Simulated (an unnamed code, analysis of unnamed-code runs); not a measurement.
# Preparing SrClF (P4/nmm) as a host crystal

Before any defect goes in: SrClF (P4/nmm) at rest, and how it screens a charge.

Main program and level: unnamed code; plane-wave PAW DFT, LDA; relaxation of the host's cell and atoms, in the first sound run; inputs show where later runs differ.

## Step 1: The starting structure

The structure is tetragonal, space group P4/nmm (No. 129). The conventional cell has a = 4.130 Å, b = 4.130 Å, c = 6.977 Å, α = 90.00°, β = 90.00°, γ = 90.00°. Sr has 4 F at 2.49 Å and 6 Cl at 3.10 to 3.88 Å nearest. Nearest to Cl lie 6 Sr at 3.10 to 3.88 Å. Nearest to F lie 4 Sr at 2.49 Å. Farther neighbours and most contacts between anions are not listed.

## Step 2: Host cell relaxation

Cell and atoms are relaxed together, until forces and stress fall under their thresholds.

The input, cell/input.yaml:

```yaml
crystal:
  lattice:
    - [4.1296268, 0.0, 0.0]
    - [0.0, 4.1296268, 0.0]
    - [0.0, 0.0, 6.9766112]
  atoms:
    - { symbol: Sr, position: [0.0, 0.5, 0.79949823] }
    - { symbol: Sr, position: [0.5, 0.0, 0.20050177] }
    - { symbol: Cl, position: [0.5, 0.0, 0.64490334] }
    - { symbol: Cl, position: [0.0, 0.5, 0.35509666] }
    - { symbol: F, position: [0.5, 0.5, 0.0] }
    - { symbol: F, position: [0.0, 0.0, 0.0] }
basis:
  ecutwfc: 420
  xc_grid: 2
hamiltonian:
  xc: lda
kpoints:
  mp_grid: { grid: [7, 7, 4] }
scf:
  occupations: { method: fixed }
  max_iter: 100
relax:
  f_tol: 0.005
  max_steps: 60
  cell: {}
output:
  forces: true
  stress: true
checkpoint:
  write: "../cell.run"
  compress: false
  write_wavefunctions: false
  write_every: 100000
```

On the command line:

```
$ dft run input.yaml --threads 12 --pin off --max-ram 56524MiB --backend cuda --events-out ev --progress --plain --runs-dir out
```

Numbers of over 12 decimals in the logs are rounded to 6 here.

Output:

```text
Engine: dft, aarch64-unknown-linux-gnu
[...]
Pseudopotential: Sr, paw, valence charge 10, recommended cutoff 420 eV (normal), Sr.paw
Pseudopotential: Cl, paw, valence charge 7, recommended cutoff 420 eV (normal), Cl.paw
Pseudopotential: F, paw, valence charge 7, recommended cutoff 420 eV (normal), F.paw
Functional definition: SPW92
[...]
Crystal: 6 atoms, lattice volume = 118.978 Å³
Basis set: ecut = 420 eV, 2327 PW (Γ), exchange–correlation on 60×60×96 points (8 copies of the dense FFT grid, shifted against one another)
Bands: 30, of which v1, the nominal top of the filled ones, is band 24 counted from 1 (23 counted from 0)
[...]
Space group: P4/nmm (ITA 129), of the structure as read, at distance tolerance 4.9e-5 Å
k-points: 30 of 196
[...]
Functional: x = slater, c = lda
[...]
SCF 7 converged in 5 iterations: F = -10578.819816 eV  dr2 = 4.53e-12
relax step   7: F+E_penalty+E_count = -10578.81981578 eV  Δ(F+E_penalty+E_count) = +7.337e-4 eV  max|allowed force component| = 1.623e-3 eV/Å  Δτ_max = 0.0000 Å  P = -0.003 GPa  Ω = 109.759 Å³  stress [...]
basis re-selected at this cell: Δ(F+E_penalty+E_count) = +7.337e-4 eV, ΔP = -0.007 GPa vs the last step (what re-selecting the basis moved, of the pressure what is left beyond the Pulay correction tha [...]
SCF converged after 5 iterations
Free energy (F): -10578.819816 eV
[...]
Fermi energy:    5.134417 eV
--- Per-component energies (eV) ---
[...]
--- Forces (eV/Å), atoms counted from 1 ---
[...]
--- Stress (GPa, compression-positive) ---
       -0.000407       0.000000       0.000000
        0.000000      -0.000407       0.000000
        0.000000       0.000000      -0.007275
  P = ⅓ Tr σ = -0.0027 GPa (-0.027 kbar)
--- Band table (eV; the first three rows and the last of 30) ---
[...]
--- Relaxed structure (5 steps of the walk, 5 accepted, 2 SCFs on fresh bases) ---
[...]
```

Elapsed: 2.9 s, on 1 × NVIDIA GB200 with 12 threads of Arm Neoverse V2, shared host; peak memory 1.1 GiB; 6.1 s of CPU time.

Relaxation path:

```csv
step,energy less that of the first step (eV),largest force component (eV/Å),pressure (GPa),volume (Å³)
1,0.0000,0.2135,-4.51,118.98
2,-0.1337,0.1457,2.13,107.06
3,-0.1469,0.0151,-0.26,110.51
4,-0.1479,0.0008,-0.01,110.12
5,-0.1375,0.0020,-0.21,110.12
6,-0.1384,0.0015,0.00,109.76
7*,-0.1377,0.0016,0.00,109.76
```

Relaxation steps marked * repeat the geometry before them on a plane-wave basis chosen anew for their cell, so energy and pressure can jump there. The log counts 2 steps on a newly chosen plane-wave basis, not all of them marked here; energy and pressure can jump at such steps.

```csv
"conventional cell, symmetrised",before,after,change
a (Å),4.130,4.018,-2.7 %
b (Å),4.130,4.018,-2.7 %
c (Å),6.977,6.798,-2.6 %
volume (Å³/atom),19.83,18.29,-7.7 %
```

The relaxed structure:

```xyz
6
Lattice="4.0181 0.0000 0.0000 0.0000 4.0181 0.0000 0.0000 0.0000 6.7982" Properties=species:S:1:pos:R:3 pbc="T T T"
Sr    0.0000    2.0091    5.4254
Sr    2.0091    0.0000    1.3728
Cl    2.0091    0.0000    4.3773
Cl    0.0000    2.0091    2.4209
F     2.0091    2.0091    0.0000
F     0.0000    0.0000    0.0000
```

Numbers from this step:

| Quantity | Value |
| --- | --- |
| pressure | -0.002697 GPa |

The relaxation ends with a largest force component of 0.0016 eV/Å and a pressure of 0.00 GPa.

## Step 3: Dielectric tensors of the host

The response to a uniform electric field gives the electronic dielectric tensor.

This step: plane-wave PAW DFPT, PBEsol; dielectric tensors, Born charges and zone-centre modes of the host (unnamed code).

The input, eps/input.yaml:

```yaml
crystal:
  lattice:
    - [4.0181231919, 0.0, 0.0]
    - [0.0, 4.0181231919, 0.0]
    - [0.0, 0.0, 6.7981951332]
  atoms:
    - { symbol: Sr, position: [0.0, 0.5, 0.7980605085] }
    - { symbol: Sr, position: [0.5, 0.0, 0.2019394915] }
    - { symbol: Cl, position: [0.5, 0.0, 0.6438948398] }
    - { symbol: Cl, position: [0.0, 0.5, 0.3561051602] }
    - { symbol: F, position: [0.5, 0.5, 0.0] }
    - { symbol: F, position: [0.0, 0.0, 0.0] }
basis:
  ecutwfc: 420
hamiltonian:
  xc: pbesol
kpoints:
  mp_grid: { grid: [6, 6, 4] }
scf:
  occupations: { method: fixed }
  max_iter: 100
phonons:
  method: dfpt
  dielectric: true
  rigid_motions: translations
```

Output:

```text
[...]
Crystal: 6 atoms, lattice volume = 109.759 Å³
Basis set: ecut = 420 eV, 2143 PW (Γ), exchange–correlation on 60×60×96 points (8 copies of the dense FFT grid, shifted against one another)
Bands: 30, of which v1, the nominal top of the filled ones, is band 24 counted from 1 (23 counted from 0)
[...]
k-points: 56 of 144 (irreducible under 2 space group operations, time reversal used)
[...]
SCF iter   2: F=—  HF=-10720.977971 eV  |F-HF|=—  |Δ(HF+E_count)|=   2.27e-2  Δρ=2.53e-3  dr2=5.15e-3  ethr=1.72e-4  ⟨swp⟩=2.1  Hψ=3489  notcnv=0  defer=224
[...]
SCF iter   8: F=—  HF=-10720.977175 eV  |F-HF|=—  |Δ(HF+E_count)|=   1.97e-9  Δρ=5.43e-7  dr2=2.90e-10  ethr=1.29e-11  ⟨swp⟩=2.0  Hψ=2823  notcnv=0  defer=150
SCF iter   9: F=-10720.977175 eV  HF=-10720.977175 eV  |F-HF|=0.00e0  |Δ(HF+E_count)|=  5.82e-11  Δρ=8.15e-8  dr2=5.08e-12  ethr=1.00e-12  ⟨swp⟩=16.4  Hψ=14102  notcnv=0
SCF 1 converged in 9 iterations: F = -10720.977175 eV  dr2 = 5.08e-12
[...]
SCF converged after 9 iterations
Free energy (F): -10720.977175 eV
[...]
Fermi energy:    5.311326 eV
[...]
--- Band table (eV; the first three rows and the last of 56) ---
[...]
--- Phonons (Γ-DFPT): 6 representative perturbations + reference (Σ response iterations 28) ---
  k mesh reduced under 2 symmetry operations, with k and −k counted as one. Each operation leaves every solved perturbation unchanged. A smaller set is not considered because the run solves the response to a homogeneous field
  ASR residual: 7.094e-5 → 0.000e0 eV/Å²; symmetrization residual: 3.727e-8 eV/Å²
  ASR residual per site (eV/Å²): 4.84e-5 4.84e-5 1.66e-5 1.66e-5 7.09e-5 7.09e-5
  Γ frequencies (cm⁻¹): 0.00 0.00 0.00 110.38 110.38 148.81 148.81 166.45 178.89 178.89 179.21 200.52 251.62 251.62 259.03 316.84 316.84 330.95
  ε∞ (high-frequency dielectric tensor):
        3.084689     0.000000     0.000000
        0.000000     3.084689     0.000000
        0.000000     0.000000     3.016166
  ε⁰ (static dielectric tensor: ions relaxed, cell fixed):
        7.750735    -0.000000     0.000000
       -0.000000     7.750735     0.000000
        0.000000     0.000000     7.605181
  ε⁰ − ε∞ (ionic part):
        4.666045    -0.000000     0.000000
       -0.000000     4.666045     0.000000
        0.000000     0.000000     4.589016
  softest optical mode at Γ: 110.38 cm⁻¹; the repairs (sum rule, projections) moved no ω² at Γ by more than (1.01 cm⁻¹)²
  Born effective charges Z* (e; rows j = field, columns β = displacement):
    site 0:
         2.54201    0.00000    0.00000
        -0.00000    2.54201    0.00000
         0.00000    0.00000    2.56356
    site 1:
         2.54201    0.00000   -0.00000
        -0.00000    2.54201   -0.00000
         0.00000    0.00000    2.56356
    site 2:
        -1.23524   -0.00000    0.00000
         0.00000   -1.23524    0.00000
         0.00000    0.00000   -1.04865
    site 3:
        -1.23524   -0.00000   -0.00000
        -0.00000   -1.23524   -0.00000
         0.00000   -0.00000   -1.04865
    site 4:
        -1.30677    0.00000   -0.00000
         0.00000   -1.30677    0.00000
        -0.00000   -0.00000   -1.51491
    site 5:
        -1.30677    0.00000    0.00000
         0.00000   -1.30677    0.00000
         0.00000    0.00000   -1.51491
  Z* charge neutrality: 7.873e-5 e pre-enforcement
  k-mesh period / interband length: 24.1 Å / 1.20 Å = 20.04 at k = (0.0000, 0.0000, 0.0000), direct gap 5.662 eV — 14 or more, which is no proof of convergence
  optical modes at Γ without the LO–TO term, one row a degenerate level:
      ω (cm⁻¹)  modes    IR ((D/Å)²/amu)
        110.38      2             0.0000
        148.81      2             6.0955
        166.45      1             5.2145
        178.89      2             0.0000
        179.21      1             0.0000
        200.52      1             0.0000
        251.62      2            12.9769
        259.03      1             0.0000
        316.84      2             0.0000
        330.95      1             5.2513
  optical modes at Γ + LO–TO along q̂ = [1.0000, 0.0000, 0.0000]:
      ω (cm⁻¹)  modes    IR ((D/Å)²/amu)
        110.38      2             0.0000
        148.81      1             3.0477
        166.45      1             5.2145
[...]
optical modes at Γ + LO–TO along q̂ = [0.0000, 1.0000, 0.0000]:
      ω (cm⁻¹)  modes    IR ((D/Å)²/amu)
[...]
330.95      1             5.2513
        338.91      1             9.0115
  optical modes at Γ + LO–TO along q̂ = [0.0000, 0.0000, 1.0000]:
      ω (cm⁻¹)  modes    IR ((D/Å)²/amu)
        110.38      2             0.0000
        148.81      2             6.0955
        178.89      2             0.0000
        179.21      1             0.0000
        200.52      1             0.0000
        221.87      1             1.8966
        251.62      2            12.9769
        259.03      1             0.0000
        316.84      2             0.0000
        394.25      1             8.5693
[...]
```

Run time: 4.8 s. Hardware: 1 × NVIDIA GB200 with 12 threads; peak memory 2 GiB.

The column dr2 measures how far the density is from self-consistency, as an energy; F and HF (Harris–Foulkes) agree once it is small.

Electronic dielectric tensor:

```
3.08 0.00 0.00
0.00 3.08 0.00
0.00 0.00 3.02
```

Static dielectric tensor:

```
7.75 0.00 0.00
0.00 7.75 0.00
0.00 0.00 7.61
```

The principal values of the electronic dielectric tensor are 3.02, 3.08 and 3.08. The principal values of the static dielectric tensor are 7.61, 7.75 and 7.75.

## Step 4: Primitive cell on a dense mesh

A dense mesh gives the host's converged energy, against which the supercell's sampling is tested.

This step: plane-wave PAW DFT, LDA; single point of the host's primitive cell on a dense mesh (unnamed code).

dense/input.yaml, as its differences from eps/input.yaml of step 3:

```diff
@@ -14,12 +14,9 @@
   ecutwfc: 420
+  xc_grid: 2
 hamiltonian:
-  xc: pbesol
+  xc: lda
 kpoints:
-  mp_grid: { grid: [6, 6, 4] }
+  mp_grid: { grid: [7, 7, 4] }
 scf:
-  occupations: { method: fixed }
-  max_iter: 100
-phonons:
-  method: dfpt
-  dielectric: true
-  rigid_motions: translations
+  occupations: { method: fermi_dirac, width: 0.01 }
+  max_iter: 80
```

Output:

```text
[...]
Crystal: 6 atoms, lattice volume = 109.759 Å³
Basis set: ecut = 420 eV, 2143 PW (Γ), exchange–correlation on 54×54×96 points (8 copies of the dense FFT grid, shifted against one another)
Bands: 30, of which v1, the nominal top of the filled ones, is band 24 counted from 1 (23 counted from 0)
[...]
k-points: 30 of 196
[...]
SCF iter   2: F=—  HF=-10578.823457 eV  |F-HF|=—  |Δ(HF+E_count)|=   3.91e-2  Δρ=4.60e-3  dr2=1.26e-2  ethr=3.04e-4  ⟨swp⟩=2.4  Hψ=1970  notcnv=0  defer=27
[...]
automatic band count: iteration 3 solves 29 bands in place of 30: the levels show a gap, and the empty bands left out lie too high to hold charge; the band table lists the bands solved (type scf.n_ext [...]
[...]
SCF iter   5: F=—  HF=-10578.819815 eV  |F-HF|=—  |Δ(HF+E_count)|=   7.84e-5  Δρ=5.36e-5  dr2=1.86e-6  ethr=1.47e-7  ⟨swp⟩=2.2  Hψ=1467  notcnv=0
SCF iter   6: F=-10578.819816 eV  HF=-10578.819816 eV  |F-HF|=5.64e-8  |Δ(HF+E_count)|=   1.20e-6  Δρ=1.06e-5  dr2=1.01e-7  ethr=2.29e-10  ⟨swp⟩=2.2  Hψ=2850  notcnv=0
SCF 1 converged in 6 iterations: F = -10578.819816 eV  dr2 = 1.01e-7
[...]
SCF converged after 6 iterations
Free energy (F): -10578.819816 eV
[...]
Fermi energy:    7.907280 eV
[...]
```

It took 1.6 s on 1 × NVIDIA GB200 with 12 threads; peak memory 1 GiB.

## Step 5: Self-consistent run

This step: plane-wave PAW DFT, LDA; single point of the defect-free supercell, a test of its k-points (unnamed code).

System of this step: SrClF (P4/nmm). The cell holds 192 atoms: 64 Sr, 64 Cl and 64 F. Its edges and angles: a = 17.721 Å, b = 17.721 Å, c = 17.721 Å, α = 126.1°, β = 126.1°, γ = 79.8°.

The input, pristine.sampling/input.yaml:

```yaml
crystal:
  lattice:
    - [-8.0362463837, 8.0362463837, 13.5963902664]
    - [8.0362463837, -8.0362463837, 13.5963902664]
    - [8.0362463837, 8.0362463837, -13.5963902664]
  atoms:
    - { symbol: Sr, position: [0.0745151271, 0.1995151271, 0.375] }
    - { symbol: Sr, position: [0.0745151271, 0.4495151271, 0.125] }
    - { symbol: Sr, position: [0.3245151271, 0.1995151271, 0.125] }
    - { symbol: Sr, position: [0.3245151271, 0.4495151271, 0.375] }
    - { symbol: Sr, position: [0.0504848729, 0.1754848729, 0.125] }
    - { symbol: Sr, position: [0.0504848729, 0.4254848729, 0.375] }
    - { symbol: Sr, position: [0.3004848729, 0.1754848729, 0.375] }
    - { symbol: Sr, position: [0.3004848729, 0.4254848729, 0.125] }
    - { symbol: Cl, position: [0.1609737099, 0.03597371, 0.375] }
    - { symbol: Cl, position: [0.1609737099, 0.28597371, 0.125] }
    - { symbol: Cl, position: [0.41097371, 0.03597371, 0.125] }
    - { symbol: Cl, position: [0.41097371, 0.28597371, 0.375] }
    - { symbol: Cl, position: [0.2140262901, 0.08902629, 0.125] }
    - { symbol: Cl, position: [0.2140262901, 0.33902629, 0.375] }
    - { symbol: Cl, position: [0.46402629, 0.08902629, 0.375] }
    - { symbol: Cl, position: [0.46402629, 0.33902629, 0.125] }
    - { symbol: F, position: [0.125, 0.125, 0.25] }
    - { symbol: F, position: [0.125, 0.375, 0.0] }
    - { symbol: F, position: [0.375, 0.125, 0.0] }
    - { symbol: F, position: [0.375, 0.375, 0.25] }
    - { symbol: F, position: [0.0, 0.0, 0.0] }
    - { symbol: F, position: [0.0, 0.25, 0.25] }
    - { symbol: F, position: [0.25, 0.0, 0.25] }
    - { symbol: F, position: [0.25, 0.25, 0.0] }
    - { symbol: Sr, position: [0.0745151271, 0.1995151271, 0.875] }
    - { symbol: Sr, position: [0.0745151271, 0.4495151271, 0.625] }
    - { symbol: Sr, position: [0.3245151271, 0.1995151271, 0.625] }
    - { symbol: Sr, position: [0.3245151271, 0.4495151271, 0.875] }
    - { symbol: Sr, position: [0.0504848729, 0.1754848729, 0.625] }
    - { symbol: Sr, position: [0.0504848729, 0.4254848729, 0.875] }
[... 156 atom lines left out ...]
    - { symbol: F, position: [0.875, 0.625, 0.5] }
    - { symbol: F, position: [0.875, 0.875, 0.75] }
    - { symbol: F, position: [0.5, 0.5, 0.5] }
    - { symbol: F, position: [0.5, 0.75, 0.75] }
    - { symbol: F, position: [0.75, 0.5, 0.75] }
    - { symbol: F, position: [0.75, 0.75, 0.5] }
basis:
  ecutwfc: 420
  xc_grid: 2
hamiltonian:
  xc: lda
kpoints:
  mp_grid: { grid: [1, 1, 1] }
scf:
  occupations: { method: fermi_dirac, width: 0.01 }
  max_iter: 80
```

Output:

```text
[...]
Crystal: 192 atoms, lattice volume = 3512.288 Å³
Basis set: ecut = 420 eV, 68681 PW (Γ), exchange–correlation on 240×240×240 points (8 copies of the dense FFT grid, shifted against one another)
Bands: 960, of which v1, the nominal top of the filled ones, is band 768 counted from 1 (767 counted from 0)
[...]
k-points: 1
[...]
SCF iter   2: F=—  HF=-338522.339477 eV  |F-HF|=—  |Δ(HF+E_count)|=    1.28e0  Δρ=4.70e-3  dr2=3.97e-1  ethr=3.17e-4  ⟨swp⟩=2.0  Hψ=1812  notcnv=0  defer=184
[...]
SCF iter   6: F=—  HF=-338522.221105 eV  |F-HF|=—  |Δ(HF+E_count)|=   5.69e-3  Δρ=1.28e-5  dr2=5.25e-6  ethr=3.74e-8  ⟨swp⟩=2.0  Hψ=1220  notcnv=0  defer=118
SCF iter   7: F=-338522.221106 eV  HF=-338522.221107 eV  |F-HF|=4.02e-8  |Δ(HF+E_count)|=   1.31e-6  Δρ=2.70e-6  dr2=2.20e-7  ethr=6.51e-11  ⟨swp⟩=3.0  Hψ=2430  notcnv=0
SCF 1 converged in 7 iterations: F = -338522.221106 eV  dr2 = 2.20e-7
[...]
SCF converged after 7 iterations
Free energy (F): -338522.221106 eV
[...]
Fermi energy:    7.907107 eV
[...]
```

Wall time 2.9 s (1 × NVIDIA GB200 with 12 threads); peak memory 1.6 GiB.

Numbers from this step:

```yaml
energy_over_dense_mesh: 6.77e-5 eV/atom
```

(Continued in part 2 of 2.)

[Logs are printed without paths, hosts, clocks, repeated set-up lines and the standing remarks that a program may print on its own settings, such as how far it seeks lower states.]

[Hosts, paths, dates, database ids (printed as entryN), source tags and the programs' standing remarks are cut or masked in the printed files.]

[Runs of the host that timed out are not shown.]

[For some hosts the program warned that the k-mesh of the response run may be too coarse for force constants and the static dielectric constant; such warnings are not always shown.]
